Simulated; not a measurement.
# TaAlO4 (C2/m): the host for defect calculations, part 3 of 3

Aim: the runs on the perfect crystal TaAlO4 (C2/m) that a defect calculation needs first.

Plane-wave PAW DFT, PBEsol; relaxation of the host's cell and atoms; PAW set soft_1 (the session's first sound run).

So far. Step 3 (Dielectric tensors of the host): The principal values of the electronic dielectric tensor are 3.66, 3.99 and 4.07. The principal values of the static dielectric tensor are 9.28, 11.28 and 13.87.

## 6. Defect free supercell relaxed from its symmetric sites

This cell, the one that will hold the defects, is built from the relaxed host. Its coarser k-points can move the atoms a little, so it is relaxed from the symmetric sites, as the reference for the test of stability.

This step: plane-wave PAW DFT, PBEsol; relaxation of the defect-free supercell from its symmetric sites; PAW set soft_1.

pristine.symmetric/input.yaml reads:

```yaml
crystal:
  lattice:
    - [0.0, -7.5641767117, 0.0]
    - [-6.0759242334, 1.8910441779, -0.0020323312]
    - [1.9665711133, 0.0, -6.1454387248]
  atoms:
    - { symbol: Ta, position: [0.4470777482, 0.7883109928, 0.7682801862] }
    - { symbol: Ta, position: [0.0529222518, 0.2116890072, 0.2317198138] }
    - { symbol: Al, position: [0.3995531955, 0.5982127821, 0.1795794312] }
    - { symbol: Al, position: [0.1004468045, 0.4017872179, 0.8204205688] }
    - { symbol: O, position: [0.1792411002, 0.716964401, 0.7977767118] }
    - { symbol: O, position: [0.3207588998, 0.283035599, 0.2022232882] }
    - { symbol: O, position: [0.4712919164, 0.8851676658, 0.1349448937] }
    - { symbol: O, position: [0.0287080836, 0.1148323342, 0.8650551063] }
    - { symbol: O, position: [0.07059427, 0.2823770797, 0.5250368188] }
    - { symbol: O, position: [0.42940573, 0.7176229203, 0.4749631812] }
    - { symbol: O, position: [0.1311515488, 0.5246061953, 0.1422457107] }
    - { symbol: O, position: [0.3688484512, 0.4753938047, 0.8577542893] }
    - { symbol: Ta, position: [0.9470777482, 0.7883109928, 0.7682801862] }
    - { symbol: Ta, position: [0.5529222518, 0.2116890072, 0.2317198138] }
    - { symbol: Al, position: [0.8995531955, 0.5982127821, 0.1795794312] }
    - { symbol: Al, position: [0.6004468045, 0.4017872179, 0.8204205688] }
    - { symbol: O, position: [0.6792411003, 0.716964401, 0.7977767118] }
    - { symbol: O, position: [0.8207588997, 0.283035599, 0.2022232882] }
    - { symbol: O, position: [0.9712919164, 0.8851676658, 0.1349448937] }
    - { symbol: O, position: [0.5287080836, 0.1148323342, 0.8650551063] }
    - { symbol: O, position: [0.57059427, 0.2823770797, 0.5250368188] }
    - { symbol: O, position: [0.92940573, 0.7176229203, 0.4749631812] }
    - { symbol: O, position: [0.6311515488, 0.5246061953, 0.1422457107] }
    - { symbol: O, position: [0.8688484512, 0.4753938047, 0.8577542893] }
basis:
  ecutwfc: 420
  xc_grid: 2
hamiltonian:
  xc: pbesol
  pseudopotentials: { kind: paw, paw: { folder: soft_1 }, xc_functional: pbe }
kpoints:
  mp_grid: { grid: [1, 1, 1], shift: [0.25, 0.25, 0.25] }
scf:
  occupations: { method: fermi_dirac, width: 0.01 }
  max_iter: 80
output:
  forces: true
relax:
  f_tol: 0.01
  max_steps: 60
  escape_saddle: false
checkpoint:
  write: "../pristine.symmetric.run"
  compress: false
  write_wavefunctions: false
  write_every: 100000
```

Started as:

```console
$ dft run input.yaml --threads 4 --pin off --max-ram 15073MiB --backend cpu --events-out ev --progress --plain --runs-dir out
```

Numbers of over 12 decimals in the logs are rounded to 6 here.

The program printed:

```text
[...]
Crystal: 24 atoms, lattice volume = 282.471 Å³
Basis set: ecut = 420 eV, 5547 PW (Γ), exchange–correlation on 108×90×90 points (8 copies of the dense FFT grid, shifted against one another)
Bands: 104, of which v1, the nominal top of the filled ones, is band 80 counted from 1 (79 counted from 0)
Symmetry: 4 space group operations
[...]
k-points: 1
[...]
SCF iter   1: F=—  HF=-50337.158008 eV  |F-HF|=—  |Δ(HF+E_count)|=         —  Δρ=7.45e-2  dr2=1.65e1  ethr=3.10e-3  ⟨swp⟩=6.0  Hψ=383  notcnv=0  defer=2
[...]
SCF iter  11: F=-50332.547017 eV  HF=-50332.547016 eV  |F-HF|=8.07e-7  |Δ(HF+E_count)|=   9.21e-8  Δρ=2.03e-5  dr2=1.27e-6  ethr=1.56e-9  ⟨swp⟩=3.0  Hψ=374  notcnv=0
SCF 1 converged in 11 iterations: F = -50332.547017 eV  dr2 = 1.27e-6
[...]
relax step   1: F+E_penalty+E_count = -50332.54701693 eV  Δ(F+E_penalty+E_count) = +0.000e0 eV  max|allowed force component| = 1.031e-1 eV/Å  Δτ_max = 0.0000 Å  (11 SCF iters, dr2 threshold 2.50e-6 eV, accepted)
[...]
relax step   2: F+E_penalty+E_count = -50332.55170387 eV  Δ(F+E_penalty+E_count) = -4.687e-3 eV  max|allowed force component| = 5.042e-2 eV/Å  Δτ_max = 0.0110 Å  (6 SCF iters, dr2 threshold 6.65e-7 eV, accepted)
relax step   3: F+E_penalty+E_count = -50332.55314292 eV  Δ(F+E_penalty+E_count) = -1.439e-3 eV  max|allowed force component| = 4.252e-2 eV/Å  Δτ_max = 0.0082 Å  (6 SCF iters, dr2 threshold 1.59e-7 eV, accepted)
relax step   4: F+E_penalty+E_count = -50332.55351984 eV  Δ(F+E_penalty+E_count) = -3.769e-4 eV  max|allowed force component| = 1.309e-2 eV/Å  Δτ_max = 0.0023 Å  (5 SCF iters, dr2 threshold 4.32e-7 eV, accepted)
relax step   5: F+E_penalty+E_count = -50332.55325023 eV  Δ(F+E_penalty+E_count) = +2.696e-4 eV  max|allowed force component| = 1.788e-2 eV/Å  Δτ_max = 0.0073 Å  (6 SCF iters, rejected (line search))
SCF iter   1: F=—  HF=-50332.554088 eV  |F-HF|=—  |Δ(HF+E_count)|=         —  Δρ=4.14e-4  dr2=3.00e-4  ethr=1.84e-6  ⟨swp⟩=2.0  Hψ=195  notcnv=0  defer=20
[...]
SCF iter   6: F=-50332.553604 eV  HF=-50332.553604 eV  |F-HF|=2.18e-8  |Δ(HF+E_count)|=   3.54e-8  Δρ=4.06e-6  dr2=4.13e-8  ethr=6.25e-11  ⟨swp⟩=4.0  Hψ=325  notcnv=0
SCF 6 converged in 6 iterations: F = -50332.553604 eV  dr2 = 4.13e-8
relax step   6: F+E_penalty+E_count = -50332.55360386 eV  Δ(F+E_penalty+E_count) = -8.402e-5 eV  max|allowed force component| = 3.855e-3 eV/Å  Δτ_max = 0.0014 Å  (6 SCF iters, accepted)
SCF converged after 6 iterations
Free energy (F): -50332.553604 eV
[...]
Internal energy: -50332.553604 eV  (E = F + TS)
E sigma→0 (E₀):  -50332.553604 eV
Fermi energy:    8.678656 eV
[...]
--- Forces (eV/Å), atoms counted from 1 ---
  atom   1  Ta     0.00248244     0.00244200    -0.00287769
  atom   2  Ta    -0.00248244    -0.00244200     0.00287769
  atom   3  Al     0.00054911    -0.00011648     0.00158089
  atom   4  Al    -0.00054911     0.00011648    -0.00158089
  atom   5  O     -0.00077739     0.00014672     0.00148133
  atom   6  O      0.00077739    -0.00014672    -0.00148133
  atom   7  O      0.00021772     0.00017428     0.00047873
  atom   8  O     -0.00021772    -0.00017428    -0.00047873
  atom   9  O     -0.00007838     0.00038967     0.00009846
  atom  10  O      0.00007838    -0.00038967    -0.00009846
  atom  11  O      0.00077420     0.00385479     0.00038885
  atom  12  O     -0.00077420    -0.00385479    -0.00038885
  atom  13  Ta     0.00248244     0.00244200    -0.00287769
  atom  14  Ta    -0.00248244    -0.00244200     0.00287769
  atom  15  Al     0.00054911    -0.00011648     0.00158089
  atom  16  Al    -0.00054911     0.00011648    -0.00158089
  atom  17  O     -0.00077739     0.00014672     0.00148133
  atom  18  O      0.00077739    -0.00014672    -0.00148133
  atom  19  O      0.00021772     0.00017428     0.00047873
  atom  20  O     -0.00021772    -0.00017428    -0.00047873
  atom  21  O     -0.00007838     0.00038967     0.00009846
  atom  22  O      0.00007838    -0.00038967    -0.00009846
  atom  23  O      0.00077420     0.00385479     0.00038885
  atom  24  O     -0.00077420    -0.00385479    -0.00038885
  max |Σ_I F_I| component: 5.96e-19 eV/Å
--- Relaxed structure (6 steps of the walk, 5 accepted, 0 SCFs on fresh bases) ---
  F+E_penalty+E_count = -50332.55360386 eV   max|allowed force component| = 3.855e-3 eV/Å
  atoms:
    - { symbol: Ta, position: [0.445840, 0.787923, 0.768750] }
    - { symbol: Ta, position: [0.054160, 0.212077, 0.231250] }
    - { symbol: Al, position: [0.400306, 0.598639, 0.179964] }
    - { symbol: Al, position: [0.099694, 0.401361, 0.820036] }
    - { symbol: O, position: [0.178675, 0.718664, 0.799629] }
    - { symbol: O, position: [0.321325, 0.281336, 0.200371] }
    - { symbol: O, position: [0.473896, 0.885043, 0.135427] }
    - { symbol: O, position: [0.026104, 0.114957, 0.864573] }
    - { symbol: O, position: [0.070916, 0.283503, 0.524742] }
    - { symbol: O, position: [0.429084, 0.716497, 0.475258] }
    - { symbol: O, position: [0.131888, 0.525288, 0.142877] }
    - { symbol: O, position: [0.368112, 0.474712, 0.857123] }
    - { symbol: Ta, position: [0.945840, 0.787923, 0.768750] }
    - { symbol: Ta, position: [0.554160, 0.212077, 0.231250] }
    - { symbol: Al, position: [0.900306, 0.598639, 0.179964] }
    - { symbol: Al, position: [0.599694, 0.401361, 0.820036] }
    - { symbol: O, position: [0.678675, 0.718664, 0.799629] }
    - { symbol: O, position: [0.821325, 0.281336, 0.200371] }
    - { symbol: O, position: [0.973896, 0.885043, 0.135427] }
    - { symbol: O, position: [0.526104, 0.114957, 0.864573] }
    - { symbol: O, position: [0.570916, 0.283503, 0.524742] }
    - { symbol: O, position: [0.929084, 0.716497, 0.475258] }
    - { symbol: O, position: [0.631888, 0.525288, 0.142877] }
    - { symbol: O, position: [0.868112, 0.474712, 0.857123] }
```

Wall time 4.8 s (4 threads of Arm Neoverse V1, shared host); peak memory 0.54 GiB; 17 s of CPU time.

Step by step:

```csv
step,energy less that of the first step (eV),largest force component (eV/Å)
1,0.0000,0.1031
2,-0.0047,0.0504
3,-0.0061,0.0425
4,-0.0065,0.0131
5,-0.0062,0.0179
6,-0.0066,0.0039
```

Relaxation step 5 was tried and not accepted.

The run keeps the 4 symmetry operations that it works with, so distortions that break them were not tested.

The atoms that moved most (Å):

| atom | dx | dy | dz | length |
| --- | --- | --- | --- | --- |
| O7 | 0.002 | -0.020 | -0.003 | 0.020 |
| O19 | 0.002 | -0.020 | -0.003 | 0.020 |
| O20 | -0.002 | 0.020 | 0.003 | 0.020 |
| O8 | -0.002 | 0.020 | 0.003 | 0.020 |
| O17 | -0.007 | 0.007 | -0.011 | 0.015 |
| O6 | 0.007 | -0.007 | 0.011 | 0.015 |
| O5 | -0.007 | 0.007 | -0.011 | 0.015 |
| O18 | 0.007 | -0.007 | 0.011 | 0.015 |

The relaxed structure:

```xyz
24
Lattice="0.0000 -7.5642 0.0000 -6.0759 1.8910 -0.0020 1.9666 0.0000 -6.1454" Properties=species:S:1:pos:R:3 pbc="T T T"
Ta   -3.2756   -1.8824   -4.7259
Ta   -0.8338   -0.0086   -1.4216
Al   -3.2834   -1.8959   -1.1072
Al   -0.8260    0.0049   -5.0403
O    -2.7940    0.0075   -4.9155
O    -1.3153   -1.8985   -1.2319
O    -5.1111   -1.9110   -0.8341
O     1.0018    0.0199   -5.3134
O    -0.6906   -0.0003   -3.2253
O    -3.4188   -1.8907   -2.9221
O    -2.9106   -0.0043   -0.8791
O    -1.1987   -1.8868   -5.2684
Ta   -3.2756   -5.6645   -4.7259
Ta   -0.8338   -3.7907   -1.4216
Al   -3.2834   -5.6780   -1.1072
Al   -0.8260   -3.7772   -5.0403
O    -2.7940   -3.7746   -4.9155
O    -1.3153   -5.6806   -1.2319
O    -5.1111   -5.6931   -0.8341
O     1.0018   -3.7622   -5.3134
O    -0.6906   -3.7824   -3.2253
O    -3.4188   -5.6728   -2.9221
O    -2.9106   -3.7864   -0.8791
O    -1.1987   -5.6689   -5.2684
```

The relaxation ends 0.3 meV an atom lower, with a largest force component of 0.0039 eV/Å.

## 7. Defect free supercell relaxed from displaced atoms

This step: plane-wave PAW DFT, PBEsol; relaxation of the defect-free supercell from random displacements, a test of the host's stability; PAW set soft_1.

pristine.rattled/input.yaml, as its differences from pristine.symmetric/input.yaml of step 6:

```diff
@@ -45,6 +45,6 @@
   f_tol: 0.01
-  max_steps: 60
-  escape_saddle: false
+  max_steps: 120
+  random_displacement: { amplitude: 0.08, seed: 9998 }
 checkpoint:
-  write: "../pristine.symmetric.run"
+  write: "../pristine.rattled.run"
   compress: false
```

The program printed:

```text
[...]
Crystal: 24 atoms, lattice volume = 282.471 Å³
Basis set: ecut = 420 eV, 5547 PW (Γ), exchange–correlation on 108×90×90 points (8 copies of the dense FFT grid, shifted against one another)
Bands: 104, of which v1, the nominal top of the filled ones, is band 80 counted from 1 (79 counted from 0)
Symmetry: 1 space group operations
k-points: 1
[...]
SCF iter   1: F=—  HF=-50336.359369 eV  |F-HF|=—  |Δ(HF+E_count)|=         —  Δρ=7.67e-2  dr2=1.80e1  ethr=3.10e-3  ⟨swp⟩=6.0  Hψ=395  notcnv=0  defer=3
[...]
SCF iter  11: F=-50331.158960 eV  HF=-50331.158958 eV  |F-HF|=2.41e-6  |Δ(HF+E_count)|=   4.78e-6  Δρ=1.74e-5  dr2=1.22e-6  ethr=1.56e-9  ⟨swp⟩=3.0  Hψ=383  notcnv=0
SCF 1 converged in 11 iterations: F = -50331.158960 eV  dr2 = 1.22e-6
[...]
relax step   1: F+E_penalty+E_count = -50331.15896024 eV  Δ(F+E_penalty+E_count) = +0.000e0 eV  max|allowed force component| = 3.916e0 eV/Å  Δτ_max = 0.0000 Å  (11 SCF iters, dr2 threshold 2.50e-6 eV, accepted)
[...]
relax step   2: F+E_penalty+E_count = -50332.30449462 eV  Δ(F+E_penalty+E_count) = -1.146e0 eV  max|allowed force component| = 1.293e0 eV/Å  Δτ_max = 0.0983 Å  (6 SCF iters, dr2 threshold 1.00e-4 eV, accepted)
relax step   3: F+E_penalty+E_count = -50332.14735719 eV  Δ(F+E_penalty+E_count) = +1.571e-1 eV  max|allowed force component| = 1.046e0 eV/Å  Δτ_max = 0.2000 Å  (7 SCF iters, dr2 threshold 1.00e-4 eV, rejected (line search))
relax step   4: F+E_penalty+E_count = -50332.54750822 eV  Δ(F+E_penalty+E_count) = -2.430e-1 eV  max|allowed force component| = 1.506e-1 eV/Å  Δτ_max = 0.1000 Å  (10 SCF iters, accepted)
relax step   5: F+E_penalty+E_count = -50332.53119693 eV  Δ(F+E_penalty+E_count) = +1.631e-2 eV  max|allowed force component| = 2.785e-1 eV/Å  Δτ_max = 0.0527 Å  (7 SCF iters, dr2 threshold 1.42e-6 eV, rejected (line search))
relax step   6: F+E_penalty+E_count = -50332.55172848 eV  Δ(F+E_penalty+E_count) = -4.220e-3 eV  max|allowed force component| = 4.627e-2 eV/Å  Δτ_max = 0.0264 Å  (8 SCF iters, accepted)
relax step   7: F+E_penalty+E_count = -50332.55080847 eV  Δ(F+E_penalty+E_count) = +9.200e-4 eV  max|allowed force component| = 1.415e-1 eV/Å  Δτ_max = 0.0277 Å  (7 SCF iters, dr2 threshold 1.34e-7 eV, rejected (line search))
relax step   8: F+E_penalty+E_count = -50332.55352826 eV  Δ(F+E_penalty+E_count) = -1.800e-3 eV  max|allowed force component| = 3.271e-2 eV/Å  Δτ_max = 0.0135 Å  (7 SCF iters, accepted)
relax step   9: F+E_penalty+E_count = -50332.55354738 eV  Δ(F+E_penalty+E_count) = -1.912e-5 eV  max|allowed force component| = 3.054e-2 eV/Å  Δτ_max = 0.0019 Å  (6 SCF iters, dr2 threshold 1.01e-7 eV, accepted)
relax step  10: F+E_penalty+E_count = -50332.55360079 eV  Δ(F+E_penalty+E_count) = -5.341e-5 eV  max|allowed force component| = 5.438e-3 eV/Å  Δτ_max = 0.0013 Å  (4 SCF iters, dr2 threshold 4.66e-7 eV, accepted)
[...]
SCF iter   2: F=-50332.553601 eV  HF=-50332.553601 eV  |F-HF|=1.25e-8  |Δ(HF+E_count)|=   5.85e-5  Δρ=5.62e-6  dr2=7.42e-8  ethr=6.25e-11  ⟨swp⟩=3.0  Hψ=392  notcnv=0
SCF 11 converged in 2 iterations: F = -50332.553601 eV  dr2 = 7.42e-8
relax step  11: F+E_penalty+E_count = -50332.55360084 eV  Δ(F+E_penalty+E_count) = -5.040e-8 eV  max|allowed force component| = 5.427e-3 eV/Å  Δτ_max = 0.0000 Å  (2 SCF iters, accepted)
SCF converged after 2 iterations
Free energy (F): -50332.553601 eV
[...]
Internal energy: -50332.553601 eV  (E = F + TS)
E sigma→0 (E₀):  -50332.553601 eV
Fermi energy:    8.678657 eV
[...]
--- Forces (eV/Å), atoms counted from 1 ---
  atom   1  Ta    -0.00542694    -0.00062778     0.00309131
  atom   2  Ta     0.00392457     0.00191155    -0.00200931
  atom   3  Al    -0.00150713    -0.00047685    -0.00091599
  atom   4  Al     0.00091057     0.00196456     0.00053457
  atom   5  O     -0.00001727    -0.00174835    -0.00002298
  atom   6  O      0.00016291     0.00177003     0.00024366
  atom   7  O      0.00168870     0.00209938    -0.00027755
  atom   8  O     -0.00087214    -0.00236424     0.00073421
  atom   9  O     -0.00011303     0.00013382     0.00001324
  atom  10  O      0.00010006    -0.00038938    -0.00115478
  atom  11  O     -0.00350974     0.00077242     0.00132274
  atom  12  O      0.00397423    -0.00102394    -0.00079477
  atom  13  Ta    -0.00024603     0.00102213    -0.00021877
  atom  14  Ta     0.00118756    -0.00183493    -0.00078258
  atom  15  Al    -0.00076881     0.00028980     0.00093726
  atom  16  Al     0.00170036    -0.00184745    -0.00038187
  atom  17  O     -0.00052542    -0.00156275     0.00024385
  atom  18  O      0.00070972     0.00084972    -0.00028349
  atom  19  O      0.00049378     0.00190476    -0.00049264
  atom  20  O     -0.00025562    -0.00145174     0.00055329
  atom  21  O      0.00014097     0.00153137     0.00001231
  atom  22  O     -0.00041511    -0.00113178    -0.00039530
  atom  23  O     -0.00261995     0.00215458     0.00073683
  atom  24  O      0.00128373    -0.00196706    -0.00069657
  max |Σ_I F_I| component: 2.21e-5 eV/Å
--- Relaxed structure (11 steps of the walk, 8 accepted, 0 SCFs on fresh bases) ---
  F+E_penalty+E_count = -50332.55360084 eV   max|allowed force component| = 5.427e-3 eV/Å
  atoms:
    - { symbol: Ta, position: [0.444550, 0.787235, 0.768523] }
    - { symbol: Ta, position: [0.053040, 0.211449, 0.230949] }
    - { symbol: Al, position: [0.399121, 0.597978, 0.179713] }
    - { symbol: Al, position: [0.098475, 0.400706, 0.819757] }
    - { symbol: O, position: [0.177404, 0.717985, 0.799328] }
    - { symbol: O, position: [0.320183, 0.280706, 0.200140] }
    - { symbol: O, position: [0.472766, 0.884387, 0.135151] }
    - { symbol: O, position: [0.024820, 0.114305, 0.864319] }
    - { symbol: O, position: [0.069735, 0.282848, 0.524451] }
    - { symbol: O, position: [0.427852, 0.715830, 0.475015] }
    - { symbol: O, position: [0.130681, 0.524598, 0.142613] }
    - { symbol: O, position: [0.366907, 0.474095, 0.856863] }
    - { symbol: Ta, position: [0.944556, 0.787253, 0.768500] }
    - { symbol: Ta, position: [0.553032, 0.211436, 0.230959] }
    - { symbol: Al, position: [0.899117, 0.597984, 0.179703] }
    - { symbol: Al, position: [0.598462, 0.400707, 0.819759] }
    - { symbol: O, position: [0.677413, 0.717986, 0.799348] }
    - { symbol: O, position: [0.820174, 0.280701, 0.200121] }
    - { symbol: O, position: [0.972778, 0.884391, 0.135139] }
    - { symbol: O, position: [0.524817, 0.114295, 0.864323] }
    - { symbol: O, position: [0.569764, 0.282851, 0.524461] }
    - { symbol: O, position: [0.927824, 0.715833, 0.474999] }
    - { symbol: O, position: [0.630681, 0.524601, 0.142601] }
    - { symbol: O, position: [0.866903, 0.474076, 0.856863] }
```

The job ended after 13 s (4 threads; peak memory 0.52 GiB; 48 s of CPU time).

The steps of the relaxation:

```
step  energy less that of the first step (eV)  largest force component (eV/Å)
   1                                   0.0000                          3.9164
   2                                  -1.1455                          1.2934
   3                                  -0.9884                          1.0459
   4                                  -1.3885                          0.1506
   5                                  -1.3722                          0.2785
   6                                  -1.3928                          0.0463
   7                                  -1.3918                          0.1415
   8                                  -1.3946                          0.0327
   9                                  -1.3946                          0.0305
  10                                  -1.3946                          0.0054
  11                                  -1.3946                          0.0054
```

Relaxation steps 3, 5, 7 were tried and not accepted.

The atoms that moved most (Å, from the sites as typed, ahead of the random displacement, the mean shift of all atoms taken out):

| atom | dx | dy | dz | length |
| --- | --- | --- | --- | --- |
| O19 | 0.002 | -0.021 | -0.003 | 0.021 |
| O8 | -0.002 | 0.021 | 0.003 | 0.021 |
| O20 | -0.002 | 0.021 | 0.003 | 0.021 |
| O7 | 0.002 | -0.021 | -0.003 | 0.021 |
| O17 | -0.007 | 0.008 | -0.011 | 0.015 |
| O18 | 0.007 | -0.008 | 0.011 | 0.015 |
| O5 | -0.007 | 0.008 | -0.011 | 0.015 |
| O6 | 0.007 | -0.008 | 0.011 | 0.015 |

Final coordinates:

```xyz
24
Lattice="0.0000 -7.5642 0.0000 -6.0759 1.8910 -0.0020 1.9666 0.0000 -6.1454" Properties=species:S:1:pos:R:3 pbc="T T T"
Ta   -3.2718   -1.8740   -4.7245
Ta   -0.8306   -0.0013   -1.4197
Al   -3.2798   -1.8882   -1.1056
Al   -0.8226    0.0129   -5.0386
O    -2.7905    0.0158   -4.9137
O    -1.3120   -1.8911   -1.2305
O    -5.1077   -1.9037   -0.8324
O     1.0052    0.0284   -5.3119
O    -0.6872    0.0074   -3.2236
O    -3.4152   -1.8827   -2.9206
O    -2.9070    0.0035   -0.8775
O    -1.1955   -1.8788   -5.2668
Ta   -3.2720   -5.6561   -4.7244
Ta   -0.8305   -3.7834   -1.4198
Al   -3.2799   -5.6703   -1.1056
Al   -0.8226   -3.7691   -5.0386
O    -2.7905   -3.7663   -4.9138
O    -1.3120   -5.6731   -1.2304
O    -5.1077   -5.6858   -0.8323
O     1.0053   -3.7537   -5.3119
O    -0.6872   -3.7749   -3.2236
O    -3.4152   -5.6646   -2.9205
O    -2.9070   -3.7785   -0.8774
O    -1.1954   -5.6609   -5.2668
```

The relaxation ends 58 meV an atom lower than the displaced start, with a largest force component of 0.0054 eV/Å.

## 8. Results

* primitive cell vectors, lengths: 6.363, 6.363, 6.452 Å
* electronic dielectric constant: principal values (3.66, 3.99, 4.07)
* static dielectric constant: principal values (9.28, 11.28, 13.87)
* gap on the k-mesh of the response run (PBEsol): 4.14 eV
* supercell relaxed in its symmetry less the displaced and relaxed one: 0.000 eV
* energy an atom at one point at (¼, ¼, ¼) less that on the dense mesh: -0.004 eV

**Reading.** Step 6: From the first step to the last the energy fell by 0.007 eV, and the largest move was 0.020 Å (O7 and 3 other atoms alike). Step 7: The energy fell by 1.395 eV from the randomly displaced start; against the sites as typed, O19 ends farthest off, by 0.02 Å, once the mean shift is taken out. The displaced cell ends within 0.01 eV of the symmetric one relaxed in its symmetry, so no lower structure shows in this supercell. The k-mesh can miss the band edges, so this gap is an upper bound at this level. All at zero temperature.

[Logs are printed without paths, hosts, clocks, repeated set-up lines and the standing remarks that a program may print on its own settings, such as how far it seeks lower states.]

[Hosts, paths, dates, database ids (printed as entryN), source tags and the programs' standing remarks are cut or masked in the printed files.]

[Runs of the host that timed out are not shown.]

[For some hosts the program warned that the k-mesh of the response run may be too coarse for force constants and the static dielectric constant; such warnings are not always shown.]
